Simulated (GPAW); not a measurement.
## Cost against accuracy in the optics of SnPd3

Aim: to see which settings the spectrum of SnPd3 depends on, and what each costs.

Program: GPAW 26.7.0. Level of theory: DFT, revPBE, plane-wave PAW (GPAW data sets), scalar-relativistic, RPA, optical limit. Results are calculated unless marked as measured.

## (1) The starting structure

Symmetry: P4/mmm, No. 123, tetragonal system. Conventional cell: a = 4.070 Å, b = 4.070 Å, c = 3.720 Å, α = 90.00°, β = 90.00°, γ = 90.00°. Sn has 12 Pd at 2.76 to 2.88 Å nearest. Nearest to Pd lie 8 Pd at 2.76 Å and 4 Sn at 2.88 Å. Nearest to Pd lie 8 Pd at 2.76 to 2.88 Å and 4 Sn at 2.76 Å. Farther neighbours are not listed.

Structure file:

```
Sn Pd
1.0
     4.07000    0.00000    0.00000
     0.00000    4.07000    0.00000
     0.00000    0.00000    3.72000
Sn Pd
1 3
Direct
  0.00000 0.00000 0.00000
  0.50000 0.50000 0.00000
  0.50000 0.00000 0.50000
  0.00000 0.50000 0.50000
```

## (2) Bands for the response

The response needs many more empty bands than the density does.

This step: DFT, revPBE, plane-wave PAW (GPAW data sets), scalar-relativistic, bands at fixed density (GPAW 26.7.0).

nscf.py reads:

```python
from ase.dft.bandgap import bandgap
from gpaw import GPAW, FermiDirac

calc = GPAW('gs.gpw').fixed_density(kpts={'size': (8, 8, 10), 'gamma': True}, nbands=61, convergence={'bands': 55},
                                    occupations=FermiDirac(0.05), txt='nscf.txt')
print('gap (eV)', bandgap(calc, output=None)[0])
print('direct gap (eV)', bandgap(calc, direct=True, output=None)[0])
calc.write('full.gpw', mode='all')
```

Command:

```console
$ OMP_NUM_THREADS=1 python nscf.py
```

Numbers of over 12 decimals in the logs are rounded to 6 here.

The log of the run:

```text
Diagonalizing LCAO Hamiltonian
Converting LCAO to pw mode
convergence criteria:
- Maximum integral of absolute [eigenst]ate change: 4e-08 eV^2 / valence electron
maximum number of iterations: 150

SCF iterations
|iter     |      energy | eigst |  dens |
|iter:   1||             | +2.64 |       |
|iter:   2||             | +1.43 |       |
|iter:   3||             | +0.27 |       |
[...]
|iter:  28||             | -7.26 |       |
|iter:  29||             | -7.36 |       |
|iter:  30||             | -7.46c|       |
SCF steps: 30
  __  _  _
 | _ |_)|_||  |
 |__||  | ||/\| - 26.7.0

Versions:
  Python: 3.12.14
  ASE:    3.29.0
  Numpy:  2.5.5
  Scipy:  1.18.1
  Libxc:  7.0.0

Input parameters:
  mode=PW(ecut=450.000000),
  convergence={'bands': 55},
  gpts=array([20, 20, 20]),
  kpts=MonkhorstPack(size=(8, 8, 10), gamma=True),
  maxiter=150,
  nbands=61,
  occupations=Occupations(name='fermi-dirac', width=0.05, fixmagmom=False),
  parallel={},
  xc=XC(name='revPBE')

--- standard output ---
gap (eV) 0.0
direct gap (eV) 0.0
```

Run time: 3.9 min. Hardware: 1 thread of Arm Neoverse V2, shared host; peak memory 0.3 GiB.

## (3) Dielectric function, RPA

Transitions between filled and empty bands, summed over the zone, give the optical response, so mesh, band count and broadening shape it.

The induced potential is part of this response.

This step: DFT, revPBE, plane-wave PAW (GPAW data sets), scalar-relativistic, RPA, optical limit (GPAW 26.7.0).

df.py reads:

```python
from gpaw.response.df import DielectricFunction

df = DielectricFunction('full.gpw', frequencies={'type': 'nonlinear', 'domega0': 0.03, 'omega2': 8},
                        ecut=80,
                        eta=0.15,
                        nbands=55,
                        rate=0.03,
                        txt='df.txt')
for direction in ['x', 'z']:
    df.get_dielectric_function(xc='RPA', direction=direction, filename=f'df_{direction}.csv')
```

Command:

```console
$ OMP_NUM_THREADS=1 python df.py
```

The log of the run:

```text
Using integrator: PointIntegrator
NonLinearFrequencyDescriptor(from 0.000 to 77.986 eV, 517 points)
Nonperiodic BCs:  [False False False]
Using integrator: PointIntegrator
NonLinearFrequencyDescriptor(from 0.000 to 77.986 eV, 517 points)
Nonperiodic BCs:  [False False False]
Using integrator: PointIntegrator

Calculating chi0 body with:
    Ground state adapter containing:
    Number of spins: 1
    Number of kpoints: 640
    Number of irreducible kpoints: 90
    Number of completely occupied states: 29
    Number of partially occupied states: 33

[...]
Integral kind: spectral function wings

Calculating drude chi0 with:
    Number of frequency points:517
    Plasma frequency decay rate: 0.03 eV

    Ground state adapter containing:
    Number of spins: 1
    Number of kpoints: 640
    Number of irreducible kpoints: 90
    Number of completely occupied states: 29
    Number of partially occupied states: 33

Symmetries of q_c:
    Direct symmetries (Uq -> q): 16
    Indirect symmetries (TUq -> q): 0
In total 16 allowed symmetries.

90 groups of equivalent kpoints. 85.9375% reduction.

Integral kind: intraband
Plasma frequency:
[[1.75-0.j 0.  +0.j 0.  +0.j]
 [0.  +0.j 1.75-0.j 0.  +0.j]
 [0.  +0.j 0.  +0.j 1.75+0.j]]
```

Elapsed: 24 s, on 1 thread; peak memory 0.47 GiB.

The Im ε has structure finer than the step of the table below, so its rows give means over 0.5 eV, whole bins alone (the curve runs from 0.305 to 23.9 eV). Peaks (eV: height): E ∥ x 0.75: 49.3, 1.25: 47.6; E ∥ z 1.56: 55.2.

Sum at mesh points, not converged in k. Im ε against photon energy; means over each step:

```tsv
photon energy (eV)	E ∥ x	E ∥ z
1.0	44.2	44.4
1.5	43.3	49.7
2.0	30.2	29.2
2.5	16.8	17.5
3.0	11.9	11.3
3.5	8.96	8.17
4.0	6.66	5.60
4.5	5.84	6.00
5.0	5.69	5.61
5.5	5.34	5.16
6.0	5.23	5.40
6.5	4.74	5.22
7.0	4.05	4.22
7.5	3.82	3.62
8.0	3.36	3.21
8.5	3.24	3.14
9.0	3.43	3.25
9.5	3.32	2.95
10.0	2.96	2.81
10.5	2.70	2.48
11.0	2.47	2.44
11.5	2.30	2.34
12.0	2.19	2.05
12.5	2.07	2.09
13.0	1.77	2.02
13.5	1.59	1.62
14.0	1.51	1.60
14.5	1.42	1.28
15.0	1.26	1.25
15.5	1.22	1.27
16.0	1.17	1.27
16.5	1.11	1.24
17.0	1.16	1.34
17.5	1.20	1.32
18.0	1.20	1.24
18.5	1.07	1.11
19.0	0.915	0.980
19.5	0.898	0.912
20.0	0.921	0.923
20.5	0.875	0.824
21.0	0.782	0.751
21.5	0.697	0.738
22.0	0.649	0.761
22.5	0.642	0.655
23.0	0.599	0.575
23.5	0.558	0.517
```

## (4) ALDA kernel

ALDA on top of RPA lets exchange and correlation respond too.

This step: DFT, revPBE, plane-wave PAW (GPAW data sets), scalar-relativistic, linear-response TDDFT with the ALDA kernel, optical limit (GPAW 26.7.0).

df.py: that of step 3 with these lines changed.

```diff
@@ -8,3 +8,3 @@
                         txt='df.txt')
-for direction in ['x', 'z']:
-    df.get_dielectric_function(xc='RPA', direction=direction, filename=f'df_{direction}.csv')
+for direction in ['x']:
+    df.get_dielectric_function(xc='ALDA', direction=direction, filename=f'df_{direction}.csv')
```

Command:

```console
$ OMP_NUM_THREADS=1 python df.py
```

The log of the run:

```text
Using integrator: PointIntegrator
NonLinearFrequencyDescriptor(from 0.000 to 77.986 eV, 517 points)
Nonperiodic BCs:  [False False False]
Using integrator: PointIntegrator
NonLinearFrequencyDescriptor(from 0.000 to 77.986 eV, 517 points)
Nonperiodic BCs:  [False False False]
Using integrator: PointIntegrator

Calculating chi0 body with:
    Ground state adapter containing:
    Number of spins: 1
    Number of kpoints: 640
    Number of irreducible kpoints: 90
    Number of completely occupied states: 29
    Number of partially occupied states: 33

[...]
Integral kind: spectral function wings

Calculating drude chi0 with:
    Number of frequency points:517
    Plasma frequency decay rate: 0.03 eV

    Ground state adapter containing:
    Number of spins: 1
    Number of kpoints: 640
    Number of irreducible kpoints: 90
    Number of completely occupied states: 29
    Number of partially occupied states: 33

Symmetries of q_c:
    Direct symmetries (Uq -> q): 16
    Indirect symmetries (TUq -> q): 0
In total 16 allowed symmetries.

90 groups of equivalent kpoints. 85.9375% reduction.

Integral kind: intraband
Plasma frequency:
[[1.75-0.j 0.  +0.j 0.  +0.j]
 [0.  +0.j 1.75-0.j 0.  +0.j]
 [0.  +0.j 0.  +0.j 1.75+0.j]]
```

The job ended after 28 s (1 thread; peak memory 1.1 GiB).

The Im ε has structure finer than the step of the table below, so its rows give means over 1 eV, whole bins alone (the curve runs from 0.305 to 23.9 eV). Peaks (eV: height): base run 0.7: 49.3, 1.2: 47.6; ALDA kernel 0.7: 49.4, 1.2: 47.8.

The runs together. Im ε against photon energy; means over each step:

```tsv
photon energy (eV)	base run	ALDA kernel
1	43.9	44.1
2	30.3	30.3
3	12.2	12.2
4	6.90	6.88
5	5.61	5.61
6	5.13	5.11
7	4.15	4.14
8	3.43	3.42
9	3.38	3.37
10	2.98	2.98
11	2.46	2.47
12	2.19	2.20
13	1.80	1.81
14	1.50	1.51
15	1.28	1.30
16	1.16	1.19
17	1.16	1.19
18	1.18	1.21
19	0.933	0.949
20	0.909	0.931
21	0.787	0.793
22	0.657	0.657
23	0.599	0.597
```

## (5) Broadening, 0.02 eV

Only the lines' width or shape changes, not the transitions.

This step: DFT, revPBE, plane-wave PAW (GPAW data sets), scalar-relativistic, RPA, optical limit (GPAW 26.7.0).

df.py reads:

```python
from gpaw.response.df import DielectricFunction

df = DielectricFunction('full.gpw', frequencies={'type': 'nonlinear', 'domega0': 0.03, 'omega2': 8},
                        ecut=80,
                        eta=0.02,
                        nbands=55,
                        rate=0.03,
                        txt='df.txt')
for direction in ['x']:
    df.get_dielectric_function(xc='RPA', direction=direction, filename=f'df_{direction}.csv')
```

Command:

```console
$ OMP_NUM_THREADS=1 python df.py
```

The log of the run:

```text
Using integrator: PointIntegrator
NonLinearFrequencyDescriptor(from 0.000 to 77.986 eV, 517 points)
Nonperiodic BCs:  [False False False]
Using integrator: PointIntegrator
NonLinearFrequencyDescriptor(from 0.000 to 77.986 eV, 517 points)
Nonperiodic BCs:  [False False False]
Using integrator: PointIntegrator

Calculating chi0 body with:
    Ground state adapter containing:
    Number of spins: 1
    Number of kpoints: 640
    Number of irreducible kpoints: 90
    Number of completely occupied states: 29
    Number of partially occupied states: 33

[...]
Integral kind: spectral function wings

Calculating drude chi0 with:
    Number of frequency points:517
    Plasma frequency decay rate: 0.03 eV

    Ground state adapter containing:
    Number of spins: 1
    Number of kpoints: 640
    Number of irreducible kpoints: 90
    Number of completely occupied states: 29
    Number of partially occupied states: 33

Symmetries of q_c:
    Direct symmetries (Uq -> q): 16
    Indirect symmetries (TUq -> q): 0
In total 16 allowed symmetries.

90 groups of equivalent kpoints. 85.9375% reduction.

Integral kind: intraband
Plasma frequency:
[[1.75-0.j 0.  +0.j 0.  +0.j]
 [0.  +0.j 1.75-0.j 0.  +0.j]
 [0.  +0.j 0.  +0.j 1.75+0.j]]
```

Run time: 23 s. Hardware: 1 thread; peak memory 0.47 GiB.

The Im ε has structure finer than the step of the table below, so its rows give means over 0.5 eV, whole bins alone (the curve runs from 0.305 to 23.9 eV). Peaks (eV: height): base run 0.75: 49.3, 1.25: 47.6; broadening, 0.02 eV 0.65: 90.1, 0.75: 79.3, 1.01: 41.2, 1.25: 90.5, 1.56: 58.9, 1.95: 57.3.

The runs together. Table of Im ε by photon energy; means over each step:

```tsv
photon energy (eV)	base run	broadening, 0.02 eV
1.0	44.2	50.3
1.5	43.3	48.9
2.0	30.2	31.1
2.5	16.8	16.2
3.0	11.9	11.3
3.5	8.96	8.56
4.0	6.66	6.19
4.5	5.84	5.49
5.0	5.69	5.75
5.5	5.34	5.15
6.0	5.23	5.46
6.5	4.74	4.77
7.0	4.05	3.92
7.5	3.82	3.89
8.0	3.36	3.28
8.5	3.24	3.14
9.0	3.43	3.50
9.5	3.32	3.37
10.0	2.96	2.95
10.5	2.70	2.71
11.0	2.47	2.46
11.5	2.30	2.26
12.0	2.19	2.19
12.5	2.07	2.14
13.0	1.77	1.72
13.5	1.59	1.53
14.0	1.51	1.51
14.5	1.42	1.42
15.0	1.26	1.21
15.5	1.22	1.20
16.0	1.17	1.16
16.5	1.11	1.08
17.0	1.16	1.16
17.5	1.20	1.22
18.0	1.20	1.24
18.5	1.07	1.07
19.0	0.915	0.878
19.5	0.898	0.879
20.0	0.921	0.940
20.5	0.875	0.886
21.0	0.782	0.773
21.5	0.697	0.685
22.0	0.649	0.630
22.5	0.642	0.645
23.0	0.599	0.596
23.5	0.558	0.559
```

## (6) What came out

What this shows: The carriers' damping of 0.03 eV is typed, not computed; it shapes the response at the lowest energies. Spin-orbit coupling is left out although heavy atoms are present. The curves end at 24 eV, about where the summed bands run out. In this version of GPAW the matrix elements of the optical limit are incomplete, which can lower ε − 1 by up to a tenth where first-row anions or d states rule, and shift it by more in d metals. GPAW's carrier term has the form −ωp²/(ω + i·rate)², which damps like twice the rate and fails at low energy, so the curves leave the lowest energies out. In the base run the sum runs over mesh points 0.19 Å⁻¹ apart with no interpolation, so peaks are partly noise of the mesh, and the Drude plasma energy, a sum over the Fermi surface, isn't converged.

[Machine, clock and banner lines and Python warnings are left out of the logs.]

[Logs are printed without paths, hosts, clocks, repeated set-up lines and the standing remarks that a program may print on its own settings, such as how far it seeks lower states.]

[Hosts, paths, dates, database ids (printed as entryN), source tags and the programs' standing remarks are cut or masked in the printed files.]
